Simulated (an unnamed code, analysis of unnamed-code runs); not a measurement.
# Reproducing a measured charge-transition level: substitutional N in diamond, part 2 of 2

Aim: the charge-transition level of substitutional N in diamond, to be set beside the measurement. Set-up: PBE, 64-site cell, PBE lattice, 420 eV, k: the single point 1/4 1/4 1/4 then 2x2x2 shifted 0.5 0.5 0.5, started with the impurity moved along one bond. The model is a cell of 64 host atoms with 1 C taken out and 1 N put in. The level is the Fermi energy at which two charge states have equal formation energy, after a correction for the images of the charge. A local or semilocal functional is the cheapest first rung.

unnamed code; PBE, 64-site cell, PBE lattice, 420 eV, k: the single point 1/4 1/4 1/4 then 2x2x2 shifted 0.5 0.5 0.5, started with the impurity moved along one bond.

So far: The starting structure; Relaxation, charge +1.

## (3) Single point, charge +1

The relaxed structure is kept, and the final numbers are taken at the final level and k-points.

This step: plane-wave PAW DFT, PBE; single point of a defect supercell.

Contents of point0/input.yaml:

```yaml
crystal:
  lattice:
    - [7.14316351, 0.0, 0.0]
    - [0.0, 7.14316351, 0.0]
    - [0.0, 0.0, 7.14316351]
  atoms:
    - { symbol: C, position: [0.00039054, 0.000374009, 0.249513157] }
    - { symbol: C, position: [0.000393128, 0.24991229, -3.1724e-05] }
    - { symbol: C, position: [0.249935485, 0.000366985, -3.5427e-05] }
    - { symbol: C, position: [0.249017811, 0.248993422, 0.248592307] }
    - { symbol: C, position: [0.125738185, 0.125727014, 0.376110238] }
    - { symbol: C, position: [0.125740985, 0.37650724, 0.125326072] }
    - { symbol: C, position: [0.376527987, 0.125727488, 0.125320397] }
    - { symbol: "N", position: [0.375386814, 0.375388943, 0.374966721] }
    - { symbol: C, position: [0.000326354, 0.000299959, 0.75006112] }
    - { symbol: C, position: [0.000190564, 0.250436753, 0.499986299] }
    - { symbol: C, position: [0.250454333, 0.000168868, 0.499975672] }
    - { symbol: C, position: [0.250446644, 0.250425453, 0.750292088] }
    - { symbol: C, position: [0.125504552, 0.125488228, 0.875170137] }
    - { symbol: C, position: [0.125868373, 0.374760149, 0.625050052] }
    - { symbol: C, position: [0.374765565, 0.125857002, 0.625041769] }
    - { symbol: C, position: [0.375671707, 0.375655106, 0.875241738] }
    - { symbol: C, position: [0.000185526, 0.500389216, 0.250027798] }
    - { symbol: C, position: [0.000321644, 0.750471887, -0.00010216] }
    - { symbol: C, position: [0.250453801, 0.500384146, -0.000244747] }
    - { symbol: C, position: [0.250440737, 0.750698837, 0.250018226] }
    - { symbol: C, position: [0.125865605, 0.625454154, 0.374348895] }
    - { symbol: C, position: [0.1255028, 0.875579393, 0.125087727] }
    - { symbol: C, position: [0.374770275, 0.625453302, 0.125451166] }
    - { symbol: C, position: [0.375667424, 0.875648969, 0.37525005] }
    - { symbol: C, position: [0.000578412, 0.500828588, 0.749953548] }
    - { symbol: C, position: [0.000574888, 0.750359576, 0.500418132] }
    - { symbol: C, position: [0.249488664, 0.501701131, 0.50129694] }
    - { symbol: C, position: [0.250023662, 0.750345972, 0.749933908] }
    - { symbol: C, position: [0.125550836, 0.625742817, 0.875241693] }
    - { symbol: C, position: [0.125547528, 0.87564601, 0.625335784] }
    - { symbol: C, position: [0.376675515, 0.62551612, 0.625105657] }
[... 27 lines left out ...]
    - { symbol: C, position: [0.750830386, 0.500504533, 0.500094726] }
    - { symbol: C, position: [0.750581634, 0.750566066, 0.750157381] }
    - { symbol: C, position: [0.625836229, 0.625822186, 0.875319869] }
    - { symbol: C, position: [0.625833719, 0.875729645, 0.625415334] }
    - { symbol: C, position: [0.875740355, 0.625824414, 0.62541754] }
    - { symbol: C, position: [0.87564601, 0.875643776, 0.875232702] }
  host:
    repeats: [2, 2, 2]
    atoms:
      - { symbol: C, position: [0.0, 0.0, 0.5] }
      - { symbol: C, position: [0.0, 0.5, 0.0] }
      # ... 6 more atoms of the perfect host
total_charge: 1
basis:
  ecutwfc: 420
  xc_grid: 2
hamiltonian:
  xc: pbe
kpoints:
  mp_grid: { grid: [2, 2, 2], shift: [0.5, 0.5, 0.5] }
scf:
  occupations: { method: fermi_dirac, width: 0.01 }
  max_iter: 120
output:
  forces: true
  charged_corrections:
    epsilon: 5.85
    static_epsilon: 5.85
    defect_position: [0.375, 0.375, 0.375]
  eigenvalues: true
checkpoint:
  read: "../relax0.run"
  write: "../point0.run"
  compress: false
  write_wavefunctions: true
  write_every: 100000
```

Started as:

```bash
dft run input.yaml --threads 2 --pin off --max-ram 3768MiB --backend cpu --events-out ev --progress --plain --runs-dir out
```

Numbers of over 12 decimals in the logs are rounded to 6 here.

Log:

```text
[...]
Warning: the atoms were moved onto the symmetric positions of the space group found under crystal.symmetry.tolerance 1.0e-5 (fractional; [...]
Warning: at least one further symmetry operation maps every atom of the structure, as the run holds it, onto an atom to within 2.29e-5 (fractional), and is not used: no operation is sought that the atoms, as the run holds them, miss by more than 2.00e-5, [...]
Warning: checkpoint.read: the run can stay near the saved state's solution: 60 site(s) moved relative to the saved geometry (max |Δs| = 4.728e-6 fractional); [...]
[...]
Crystal: 64 atoms, lattice volume = 364.478 Å³
Basis set: ecut = 420 eV, 7123 PW (Γ), exchange–correlation on 96×96×96 points (8 copies of the dense FFT grid, shifted against one another)
Bands: 192, of which v1, the nominal top of the filled ones, is band 128 counted from 1 (127 counted from 0)
Symmetry: 2 space group operations
[...]
atom   1  C      0.06988189     0.07130320     0.07379574
  atom   2  C      0.06964034     0.07532380     0.06964034
  [... 1 atom left out ...]
  atom   4  C      0.05898760     0.06159354     0.05898760
  atom   5  C     -0.05530899    -0.05663935    -0.06632225
  atom   6  C     -0.05673031    -0.06531712    -0.05673031
  atom   7  C     -0.06632225    -0.05663935    -0.05530899
  atom   8  N      0.03751139     0.03252461     0.03751139
  [... 5 atoms left out ...]
  atom  14  C     -0.04968724    -0.05863513    -0.05120111
  atom  15  C     -0.05705811    -0.05189971    -0.04945772
  [... 11 atoms left out ...]
  atom  27  C     -0.01227787     0.02282248     0.02089633
  [... 14 atoms left out ...]
  atom  42  C      0.02009332    -0.00957920     0.02009332
  [... 6 atoms left out ...]
  atom  49  C      0.02089633     0.02282248    -0.01227787
  [... 15 atoms left out ...]
  max |Σ_I F_I| component: 5.62e-6 eV/Å
--- Charged-cell corrections in eV (Makov–Payne, q = +1.000 e, ε = 5.850) ---
[...]
E_corr1          = +0.488855  (monopole, q²α_M/2εL)
[...]
--- Band table (eV) ---
[...]
[... further k-points left out ...]
[key lines of the parts left out:]
SCF converged after 6 iterations
Free energy (F): -16197.450369 eV
Fermi energy:    14.957142 eV
```

Wall time 17 s (2 threads of Intel Xeon Platinum 8488C (Sapphire Rapids), shared host); peak memory 1 GiB.

Read from the output:

```
free energy : -16197.4504 eV
```

The other runs of this kind differ in structure, charge or spin alone:

```
                    run    outcome  energy less the first (eV)  moment (μB)  time
single point, charge +1  converged                      0.0000         0.00  17 s
 single point, charge 0  converged                     16.5242         1.00  19 s
```

## (4) Charge-transition levels

A charged cell feels its images and has its own zero of potential; this step corrects both and places the level between the host's band edges.

This step: place-levels on PBE runs: charge-transition levels with image-charge correction and potential alignment at the atomic sites.

Contents of levels.yaml:

```yaml
host:
  run: host.point.run
states: [point0.run, point1.run]
geometry_from:
  point0.run: relax0.run
  point1.run: relax1.run
  host.point.run: host.relax.run
```

Started as:

```bash
dft place-levels levels.yaml -- --threads 2 --pin off --max-ram 3768MiB
```

Log:

```text
(+1/0) 2.803 eV above the valence edge, 1.275 eV under the conduction edge
  edges by pbe, gap 4.078 eV; the host is sampled to repeats of 20.20 Å
  the defect's cells are sampled to repeats of 20.20 Å, like sampling
  charge +1: -16197.0209 eV with its correction of +0.429 eV, at epsilon 5.85, aligned at sites: -0.0594 eV, mean over 35 atomic sites at or beyond 3.57 Å from the host's site at [0.3751, 0.3751, 0.3751] by the defect at [0.3750, 0.3750, 0.3750], with [...]
  charge 0: +0.000 eV for its dipole among its images, +0.006 omitted
  of states[0] (point0.run): how wide its charge is, is not read beside other atoms or cores, and a band state would take no correction. [...]
```

It took 0.15 s on 2 threads.

This step gave:

```
gap : 4.078 eV
```

## (5) Results

```json
{
 "static dielectric constant used": "5.8",
 "band gap of the host": "4.08 eV",
 "(plus 1/0) level below the conduction-band bottom": "1.28 eV",
 "time of the whole chain": "1.8 min on 2 threads"
}
```

**Reading.** (+1/0) level below the conduction-band bottom: computed 1.28 eV, measured 1.7 eV; 0.42 eV shallower than the measurement. The level is counted in a gap of 4.08 eV, and the correction is screened by a dielectric constant of 5.8 from a linear-response run on the host (PBE). Levels hang on the band edges, which semilocal functionals place too close together. Limits: the periodic copies of the defect are only 7.1 Å apart.

[Logs are printed without paths, hosts, clocks, repeated set-up lines and the standing remarks that a program may print on its own settings, such as how far it seeks lower states.]

[Hosts, paths, dates, database ids (printed as entryN), source tags and the programs' standing remarks are cut or masked in the printed files.]

[For some hosts the program warned that the k-mesh of the response run may be too coarse for force constants and the static dielectric constant; such warnings are not shown here.]
